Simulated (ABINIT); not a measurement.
# A GW run on VBiO4 (Clinobisvanite) in ABINIT, with inputs changed, part 2 of 3

What do changed inputs do to GW on VBiO4 (Clinobisvanite)?

ABINIT 10.8.3; LDA and many-body steps on it, plane waves. Known limits of the many-body steps: not at the basis limit; no spin polarisation; d states lean on the start; no spin-orbit coupling; coarse k mesh.

So far. Step 2 (Screening, 2×2×2 mesh, 112 bands, screening to 87.1 eV): Local fields lower ε∞ by 13 %. On a Γ-centred mesh this coarse the value itself is usually too large, while a short band sum pulls it down. Step 3 (Base): The gap on the mesh goes from 2.34 eV to 3.77 eV, a correction of +1.44 eV.

### 5. Fewer bands in the self-energy

Level of this step: G0W0 on LDA, plane waves, norm-conserving pseudopotentials (ABINIT).

The input, run.abi:

```
acell 3*1.0 Angstrom
rprim 
  3.623583094700 -5.848600000000 -0.000000000000
  3.623583094700 5.848600000000 0.000000000000
  -3.550011012700 0.000000000000 3.647394391800
ntypat 3
znucl 23 83 8
natom 12
typat 1 1 2 2 3 3 3 3 3 3 3 3
xred 
  0.870000000000 0.130000000000 0.750000000000
  0.130000000000 0.870000000000 0.250000000000
  0.366500000000 0.633500000000 0.750000000000
  0.633500000000 0.366500000000 0.250000000000
  0.938300000000 0.354700000000 0.638800000000
  0.645300000000 0.061700000000 0.861200000000
  0.061700000000 0.645300000000 0.361200000000
  0.354700000000 0.938300000000 0.138800000000
  0.811300000000 0.709900000000 0.879600000000
  0.290100000000 0.188700000000 0.620400000000
  0.188700000000 0.290100000000 0.120400000000
  0.709900000000 0.811300000000 0.379600000000
pp_dirpath "pseudos"
pseudos "V.upf, Bi.upf, O.upf"
ecut 42
ngkpt 2 2 2
nshiftk 1
shiftk 0 0 0
kptopt 1
chksymbreak 0
istwfk *1
occopt 1
irdwfk 1
optdriver 4
nband 66
gwcalctyp 0
ecutsigx 42
symsigma 1
nkptgw 3
kptgw 
  0.5000000000 0.0000000000 0.0000000000
  0.5000000000 0.0000000000 0.5000000000
  0.0000000000 0.0000000000 0.0000000000
bdgw 
  59 62
  59 62
  59 62
ecuteps 3.2
irdscr 1
ppmodel 1
indata_prefix "in"
outdata_prefix "out"
tmpdata_prefix "tmp"
```

On the command line:

```sh
> OMP_NUM_THREADS=1 mpirun -n 16 abinit run.abi > log
```

Log:

```text
.Version 10.8.3 of ABINIT. v10.8.2 released Aug 2026.

 Symmetries : space group C2/c (# 15); Bravais mC (1-face-center monocl.)
[... echo of the input left out ...]
== DATASET  1 ==================================================================
-   mpi_nproc: 16, omp_nthreads: 1 (-1 if OMP is not activated)

--- !DatasetInfo
iteration_state: {dtset: 1, }
dimensions: {natom: 12, nkpt: 6, mband: 66, nsppol: 1, nspinor: 1, nspden: 1, mpw: 13580, }
cutoff_energies: {ecut:  42.0, pawecutdg:  -1.0, }
electrons: {nelect:   1.20000000E+02, charge:   0.00000000E+00, occopt:   1.00000000E+00, tsmear:   1.00000000E-02, }

 SIGMA: Calculation of the GW corrections

 Based on a program developped by R.W. Godby, V. Olevano, G. Onida, and L. Reining.
 Incorporated in ABINIT by V. Olevano, G.-M. Rignanese, and M. Torrent.
.Using double precision arithmetic ; gwpc =  8

[... cell and pseudopotentials left out ...]
--------------------------------------------------------------------------------

 ==== K-mesh for the wavefunctions ====
 Number of points in the irreducible wedge :     6
[... list of points left out ...]
 Together with  4 symmetry operations and time-reversal symmetry
 yields     8 points in the full Brillouin Zone.

 ==== Q-mesh for screening function ====
 Number of points in the irreducible wedge :     6
[... list of points left out ...]
 Together with  4 symmetry operations and time-reversal symmetry
 yields     8 points in the full Brillouin Zone.

 vcoul_init : cutoff-mode = AUXILIARY_FUNCTION
 q-points for optical limit:   1
     1)      0.000010    0.000020    0.000030
 setmesh: FFT mesh size selected  =    60x   60x   48
          total number of points  =       172800

 Number of electrons calculated from density =  120.0000; Expected =  120.0000
[...]
number of plane-waves for wavefunctions         13521
 number of bands                                   112
 number of q-points in IBZ                           6
 number of frequencies                               2
 number of real frequencies                          1
 number of imag frequencies                          1

 matrix elements of self-energy operator (all in [eV])

 Perturbative Calculation

--- !SelfEnergy_ee
iteration_state: {dtset: 1, }
kpoint     : [   0.500,    0.000,    0.000, ]
spin       : 1
KS_gap     :    2.381
QP_gap     :    3.601
Delta_QP_KS:    1.220
data: !SigmaeeData |
     Band     E0 <VxcDFT>   SigX SigC(E0)      Z dSigC/dE  Sig(E)    E-E0       E
       59   4.997 -19.928 -23.460   5.605   0.786  -0.273 -18.298   1.629   6.626
       60   5.372 -19.694 -22.710   5.293   0.798  -0.254 -17.878   1.816   7.189
       61   7.753 -20.670 -13.778  -3.051   0.790  -0.265 -17.634   3.036  10.790
[...]
--- !SelfEnergy_ee
iteration_state: {dtset: 1, }
kpoint     : [   0.500,    0.000,    0.500, ]
spin       : 1
KS_gap     :    2.462
QP_gap     :    3.630
Delta_QP_KS:    1.168
data: !SigmaeeData |
     Band     E0 <VxcDFT>   SigX SigC(E0)      Z dSigC/dE  Sig(E)    E-E0       E
[...]
--- !SelfEnergy_ee
iteration_state: {dtset: 1, }
kpoint     : [   0.000,    0.000,    0.000, ]
spin       : 1
KS_gap     :    2.965
QP_gap     :    4.493
Delta_QP_KS:    1.527
data: !SigmaeeData |
     Band     E0 <VxcDFT>   SigX SigC(E0)      Z dSigC/dE  Sig(E)    E-E0       E
[...]
61   7.966 -20.895 -14.084  -2.883   0.792  -0.263 -17.785   3.110  11.076
       62   8.407 -21.597 -14.660  -2.607   0.795  -0.259 -18.156   3.440  11.847

== END DATASET(S) ==============================================================
================================================================================

 -outvars: echo values of variables after computation  --------
           etotal      0.0000000000E+00
            nband          66
             nkpt           6
          spgroup          15
 [... the other variables as echoed above ...]

 Calculation completed.
```

Run time: 6.8 s. Hardware: 16 MPI ranks of Arm Neoverse V2, shared host; peak memory 4.3 GiB.

This step gave:

- G0W0 gap on the points computed: 3.573 eV
- starting gap on the mesh: 2.336 eV
- k of the valence top: 0.5, 0, 0
- k of the conduction bottom: 0.5, 0, 0.5
- Z at the valence top: 0.798
- Z at the conduction bottom: 0.79
- least direct G0W0 gap on the computed points: 3.601 eV

### 6. Scissors in G

run.abi, as its differences from that of step 5:

```diff
@@ -34,3 +34,3 @@
 optdriver 4
-nband 66
+nband 112
 gwcalctyp 0
@@ -50,2 +50,3 @@
 ppmodel 1
+mbpt_sciss 1.0 eV
 indata_prefix "in"
```

Log:

```text
.Version 10.8.3 of ABINIT. v10.8.2 released Aug 2026.

 Symmetries : space group C2/c (# 15); Bravais mC (1-face-center monocl.)
[... echo of the input left out ...]
== DATASET  1 ==================================================================
-   mpi_nproc: 16, omp_nthreads: 1 (-1 if OMP is not activated)

--- !DatasetInfo
iteration_state: {dtset: 1, }
dimensions: {natom: 12, nkpt: 6, mband: 112, nsppol: 1, nspinor: 1, nspden: 1, mpw: 13580, }
cutoff_energies: {ecut:  42.0, pawecutdg:  -1.0, }
electrons: {nelect:   1.20000000E+02, charge:   0.00000000E+00, occopt:   1.00000000E+00, tsmear:   1.00000000E-02, }

 SIGMA: Calculation of the GW corrections

 Based on a program developped by R.W. Godby, V. Olevano, G. Onida, and L. Reining.
 Incorporated in ABINIT by V. Olevano, G.-M. Rignanese, and M. Torrent.
.Using double precision arithmetic ; gwpc =  8

[... cell and pseudopotentials left out ...]
--------------------------------------------------------------------------------

 ==== K-mesh for the wavefunctions ====
 Number of points in the irreducible wedge :     6
[... list of points left out ...]
 Together with  4 symmetry operations and time-reversal symmetry
 yields     8 points in the full Brillouin Zone.

 ==== Q-mesh for screening function ====
 Number of points in the irreducible wedge :     6
[... list of points left out ...]
 Together with  4 symmetry operations and time-reversal symmetry
 yields     8 points in the full Brillouin Zone.

 vcoul_init : cutoff-mode = AUXILIARY_FUNCTION
 q-points for optical limit:   1
     1)      0.000010    0.000020    0.000030
 setmesh: FFT mesh size selected  =    60x   60x   48
          total number of points  =       172800

 Number of electrons calculated from density =  120.0000; Expected =  120.0000
[...]
number of plane-waves for wavefunctions         13521
 number of bands                                   112
 number of q-points in IBZ                           6
 number of frequencies                               2
 number of real frequencies                          1
 number of imag frequencies                          1

 matrix elements of self-energy operator (all in [eV])

 Perturbative Calculation

--- !SelfEnergy_ee
iteration_state: {dtset: 1, }
kpoint     : [   0.500,    0.000,    0.000, ]
spin       : 1
KS_gap     :    2.381
QP_gap     :    3.950
Delta_QP_KS:    1.569
data: !SigmaeeData |
     Band     E0 <VxcDFT>   SigX SigC(E0)      Z dSigC/dE  Sig(E)    E-E0       E
       59   4.997 -19.928 -23.460   4.548   0.767  -0.304 -19.148   0.780   5.777
       60   5.372 -19.694 -22.710   4.162   0.777  -0.288 -18.804   0.890   6.262
       61   7.753 -20.670 -13.778  -4.006   0.774  -0.293 -18.211   2.459  10.212
[...]
--- !SelfEnergy_ee
iteration_state: {dtset: 1, }
kpoint     : [   0.500,    0.000,    0.500, ]
spin       : 1
KS_gap     :    2.462
QP_gap     :    4.032
Delta_QP_KS:    1.570
data: !SigmaeeData |
     Band     E0 <VxcDFT>   SigX SigC(E0)      Z dSigC/dE  Sig(E)    E-E0       E
[...]
--- !SelfEnergy_ee
iteration_state: {dtset: 1, }
kpoint     : [   0.000,    0.000,    0.000, ]
spin       : 1
KS_gap     :    2.965
QP_gap     :    4.716
Delta_QP_KS:    1.751
data: !SigmaeeData |
     Band     E0 <VxcDFT>   SigX SigC(E0)      Z dSigC/dE  Sig(E)    E-E0       E
[...]
61   7.966 -20.895 -14.084  -3.874   0.774  -0.292 -18.396   2.499  10.465
       62   8.407 -21.597 -14.660  -3.974   0.768  -0.303 -19.089   2.507  10.914

== END DATASET(S) ==============================================================
================================================================================

 -outvars: echo values of variables after computation  --------
           etotal      0.0000000000E+00
            nband         112
             nkpt           6
          spgroup          15
 [... the other variables as echoed above ...]

 Calculation completed.
```

Wall time 7.5 s (16 MPI ranks); peak memory 4.3 GiB; 2 min of CPU time.

This step gave:

```yaml
g0w0_gap_on_the_points_computed: 3.927 eV
starting_gap_on_the_mesh: 2.336 eV
k_of_the_valence_top: 0.5, 0, 0
k_of_the_conduction_bottom: 0.5, 0, 0.5
z_at_the_valence_top: 0.777
z_at_the_conduction_bottom: 0.773
least_direct_g0w0_gap_on_the_computed_points: 3.95 eV
```

### 7. No symmetry in the self-energy

run.abi, as its differences from that of step 6:

```diff
@@ -37,3 +37,3 @@
 ecutsigx 42
-symsigma 1
+symsigma 0
 nkptgw 3
@@ -50,3 +50,2 @@
 ppmodel 1
-mbpt_sciss 1.0 eV
 indata_prefix "in"
```

Log:

```text
.Version 10.8.3 of ABINIT. v10.8.2 released Aug 2026.

 Symmetries : space group C2/c (# 15); Bravais mC (1-face-center monocl.)
[... echo of the input left out ...]
== DATASET  1 ==================================================================
-   mpi_nproc: 16, omp_nthreads: 1 (-1 if OMP is not activated)

--- !DatasetInfo
iteration_state: {dtset: 1, }
dimensions: {natom: 12, nkpt: 6, mband: 112, nsppol: 1, nspinor: 1, nspden: 1, mpw: 13580, }
cutoff_energies: {ecut:  42.0, pawecutdg:  -1.0, }
[...]
Band     E0 <VxcDFT>   SigX SigC(E0)      Z dSigC/dE  Sig(E)    E-E0       E
[...]
61   7.966 -20.895 -14.084  -3.822   0.772  -0.296 -18.588   2.307  10.273
       62   8.407 -21.597 -14.660  -3.921   0.766  -0.306 -19.287   2.310  10.716

== END DATASET(S) ==============================================================
================================================================================

 -outvars: echo values of variables after computation  --------
           etotal      0.0000000000E+00
            nband         112
             nkpt           6
          spgroup          15
 [... the other variables as echoed above ...]

 Calculation completed.
```

Elapsed: 7.8 s, on 16 MPI ranks; peak memory 4.3 GiB; 2 min of CPU time.

Numbers from this step:

```yaml
g0w0_gap_on_the_points_computed: 3.771 eV
starting_gap_on_the_mesh: 2.336 eV
k_of_the_valence_top: 0.5, 0, 0
k_of_the_conduction_bottom: 0.5, 0, 0.5
least_direct_g0w0_gap_on_the_computed_points: 3.797 eV
```

Against G0W0 in ABINIT (2×2×2 mesh, 112 bands, screening to 87.1 eV, Godby-Needs plasmon pole), the gap moves by +0.000 eV.

### 8. Smaller part of the screening matrix

run.abi, as its differences from that of step 7:

```diff
@@ -37,3 +37,3 @@
 ecutsigx 42
-symsigma 0
+symsigma 1
 nkptgw 3
@@ -47,3 +47,3 @@
   59 62
-ecuteps 3.2
+ecuteps 1.6
 irdscr 1
```

Log:

```text
.Version 10.8.3 of ABINIT. v10.8.2 released Aug 2026.

 Symmetries : space group C2/c (# 15); Bravais mC (1-face-center monocl.)
================================================================================
 Values of the parameters that define the memory need of the present run
     intxc =       0    ionmov =       0      iscf =       7    lmnmax =       6
     lnmax =       6     mgfft =      80  mpssoang =       3    mqgrid =    3001
     natom =      12  nloc_mem =       1    nspden =       1   nspinor =       1
    nsppol =       1      nsym =       4    n1xccc =    2501    ntypat =       3
    occopt =       1   xclevel =       1
-    mband =         112        mffmem =           1         mkmem =           1
       mpw =       13580          nfft =      384000          nkpt =           6
================================================================================
  Rough estimation (10% accuracy) of disk space for files :
================================================================================

--------------------------------------------------------------------------------
------------- Echo of variables that govern the present computation ------------
--------------------------------------------------------------------------------
 -outvars: echo values of preprocessed input variables --------
            acell      1.8897261259E+00  1.8897261259E+00  1.8897261259E+00 Bohr

             bdgw          59      62      59      62      59      62
      chksymbreak           0
             ecut      4.20000000E+01 Hartree
          ecuteps      1.60000000E+00 Hartree
         ecutsigx      4.20000000E+01 Hartree
          ecutwfn      4.20000000E+01 Hartree
-          fftalg         312
           irdscr           1
           irdwfk           1

[...]
nproj     2     2     1
  pspatm : epsatm=    6.24525921
         --- l  ekb(1:nproj) -->
             0    7.204246    0.988881
             1   -5.310798   -1.313052
             2   -1.033686
 pspatm: atomic psp has been read  and splines computed

   1.61912521E+04                                ecore*ucvol(ha*bohr**3)
--------------------------------------------------------------------------------

 ==== K-mesh for the wavefunctions ====
 Number of points in the irreducible wedge :     6
 Reduced coordinates and weights :

     1)     0.00000000E+00  0.00000000E+00  0.00000000E+00       0.12500
     2)     5.00000000E-01  0.00000000E+00  0.00000000E+00       0.25000
     3)     5.00000000E-01  5.00000000E-01  0.00000000E+00       0.12500
[...]
Together with  4 symmetry operations and time-reversal symmetry
 yields     8 points in the full Brillouin Zone.

 ==== Q-mesh for screening function ====
 Number of points in the irreducible wedge :     6
 Reduced coordinates and weights :

[...]
5)     5.00000000E-01  0.00000000E+00  5.00000000E-01       0.25000
     6)     5.00000000E-01  5.00000000E-01  5.00000000E-01       0.12500

 Together with  4 symmetry operations and time-reversal symmetry
 yields     8 points in the full Brillouin Zone.

 vcoul_init : cutoff-mode = AUXILIARY_FUNCTION
 q-points for optical limit:   1
     1)      0.000010    0.000020    0.000030
 setmesh: FFT mesh size selected  =    60x   60x   48
          total number of points  =       172800

--- !BUG
message: |
    About to overwrite gbound array (FFT mesh too small)
       iloop, igb, mgb = 2 69 68
       istwfk, mgfft, npw = 1 32 13521
       minval(kg_k) = -18 -18 -14
       maxval(kg_k) = 18 18 14

--- !BUG
message: |
    About to overwrite gbound array (FFT mesh too small)
       iloop, igb, mgb = 2 69 68
       istwfk, mgfft, npw = 1 32 13521
       minval(kg_k) = -18 -18 -14
       maxval(kg_k) = 18 18 14

--- from the log ---
About to overwrite gbound array (FFT mesh too small)
       iloop, igb, mgb = 2 69 68
       istwfk, mgfft, npw = 1 32 13521
       minval(kg_k) = -18 -18 -14
       maxval(kg_k) = 18 18 14
```

Elapsed: 2.6 s, on 16 MPI ranks; peak memory 0.07 GiB.

The run stopped with an error after 2.6 s.

The program's words: About to overwrite gbound array (FFT mesh too small) iloop, igb, mgb = 2 69 68 istwfk, mgfft, npw = 1 32 13521

### 9. Smaller part of the screening matrix

run.abi, as its differences from that of step 8:

```diff
@@ -53 +53,2 @@
 tmpdata_prefix "tmp"
+fftgw 31
```

Log:

```text
.Version 10.8.3 of ABINIT. v10.8.2 released Aug 2026.

 Symmetries : space group C2/c (# 15); Bravais mC (1-face-center monocl.)
[... echo of the input left out ...]
== DATASET  1 ==================================================================
-   mpi_nproc: 16, omp_nthreads: 1 (-1 if OMP is not activated)

--- !DatasetInfo
iteration_state: {dtset: 1, }
dimensions: {natom: 12, nkpt: 6, mband: 112, nsppol: 1, nspinor: 1, nspden: 1, mpw: 13580, }
cutoff_energies: {ecut:  42.0, pawecutdg:  -1.0, }
electrons: {nelect:   1.20000000E+02, charge:   0.00000000E+00, occopt:   1.00000000E+00, tsmear:   1.00000000E-02, }

 SIGMA: Calculation of the GW corrections

 Based on a program developped by R.W. Godby, V. Olevano, G. Onida, and L. Reining.
 Incorporated in ABINIT by V. Olevano, G.-M. Rignanese, and M. Torrent.
.Using double precision arithmetic ; gwpc =  8

[... cell and pseudopotentials left out ...]
--------------------------------------------------------------------------------

 ==== K-mesh for the wavefunctions ====
 Number of points in the irreducible wedge :     6
[... list of points left out ...]
 Together with  4 symmetry operations and time-reversal symmetry
 yields     8 points in the full Brillouin Zone.

 ==== Q-mesh for screening function ====
 Number of points in the irreducible wedge :     6
[... list of points left out ...]
 Together with  4 symmetry operations and time-reversal symmetry
 yields     8 points in the full Brillouin Zone.

 vcoul_init : cutoff-mode = AUXILIARY_FUNCTION
 q-points for optical limit:   1
     1)      0.000010    0.000020    0.000030
 setmesh: FFT mesh size selected  =    60x   60x   48
          total number of points  =       172800

 Number of electrons calculated from density =  120.0000; Expected =  120.0000
[...]
number of plane-waves for wavefunctions         13521
 number of bands                                   112
 number of q-points in IBZ                           6
 number of frequencies                               2
 number of real frequencies                          1
 number of imag frequencies                          1

 matrix elements of self-energy operator (all in [eV])

 Perturbative Calculation

--- !SelfEnergy_ee
iteration_state: {dtset: 1, }
kpoint     : [   0.500,    0.000,    0.000, ]
spin       : 1
KS_gap     :    2.381
QP_gap     :    4.404
Delta_QP_KS:    2.023
data: !SigmaeeData |
     Band     E0 <VxcDFT>   SigX SigC(E0)      Z dSigC/dE  Sig(E)    E-E0       E
       59   4.997 -19.928 -23.460   3.952   0.794  -0.260 -19.594   0.334   5.331
       60   5.372 -19.694 -22.710   3.598   0.802  -0.248 -19.228   0.467   5.839
       61   7.753 -20.670 -13.778  -3.749   0.792  -0.262 -18.180   2.490  10.243
[...]
--- !SelfEnergy_ee
iteration_state: {dtset: 1, }
kpoint     : [   0.500,    0.000,    0.500, ]
spin       : 1
KS_gap     :    2.462
QP_gap     :    4.457
Delta_QP_KS:    1.995
data: !SigmaeeData |
     Band     E0 <VxcDFT>   SigX SigC(E0)      Z dSigC/dE  Sig(E)    E-E0       E
[...]
--- !SelfEnergy_ee
iteration_state: {dtset: 1, }
kpoint     : [   0.000,    0.000,    0.000, ]
spin       : 1
KS_gap     :    2.965
QP_gap     :    5.235
Delta_QP_KS:    2.270
data: !SigmaeeData |
     Band     E0 <VxcDFT>   SigX SigC(E0)      Z dSigC/dE  Sig(E)    E-E0       E
[...]
61   7.966 -20.895 -14.084  -3.648   0.792  -0.262 -18.388   2.506  10.472
       62   8.407 -21.597 -14.660  -3.741   0.788  -0.269 -19.078   2.519  10.925

== END DATASET(S) ==============================================================
================================================================================

 -outvars: echo values of variables after computation  --------
           etotal      0.0000000000E+00
            nband         112
             nkpt           6
          spgroup          15
 [... the other variables as echoed above ...]

 Calculation completed.
```

Wall time 6.7 s (16 MPI ranks); peak memory 4.4 GiB.

This step gave:

* G0W0 gap on the points computed: 4.404 eV
* starting gap on the mesh: 2.336 eV
* k of the valence top: 0.5, 0, 0
* k of the conduction bottom: 0.5, 0, 0
* Z at the valence top: 0.802
* Z at the conduction bottom: 0.792
* least direct G0W0 gap on the computed points: 4.404 eV

[end of part 2 of 3]

[Paths, hosts, dates, memory and timing lines, banners, echoed tables and standing remarks are left out of the program output.]

[Logs are printed without paths, hosts, clocks, repeated set-up lines and the standing remarks that a program may print on its own settings, such as how far it seeks lower states.]

[Runs of the session that timed out or met a known fault of the program may be left out.]

[Hosts, paths, dates, database ids (printed as entryN), source tags and the programs' standing remarks are cut or masked in the printed files.]

[G0W0 gaps are taken among the corrected bands and points alone; a level outside them can change the order at an edge.]

[Where the unnamed code stands beside ABINIT at settings called matched, ABINIT's density can come from a denser mesh and the files from another edition; pairs whose starting gaps differed by over 0.03 eV were left out, so agreement reads better than it is.]
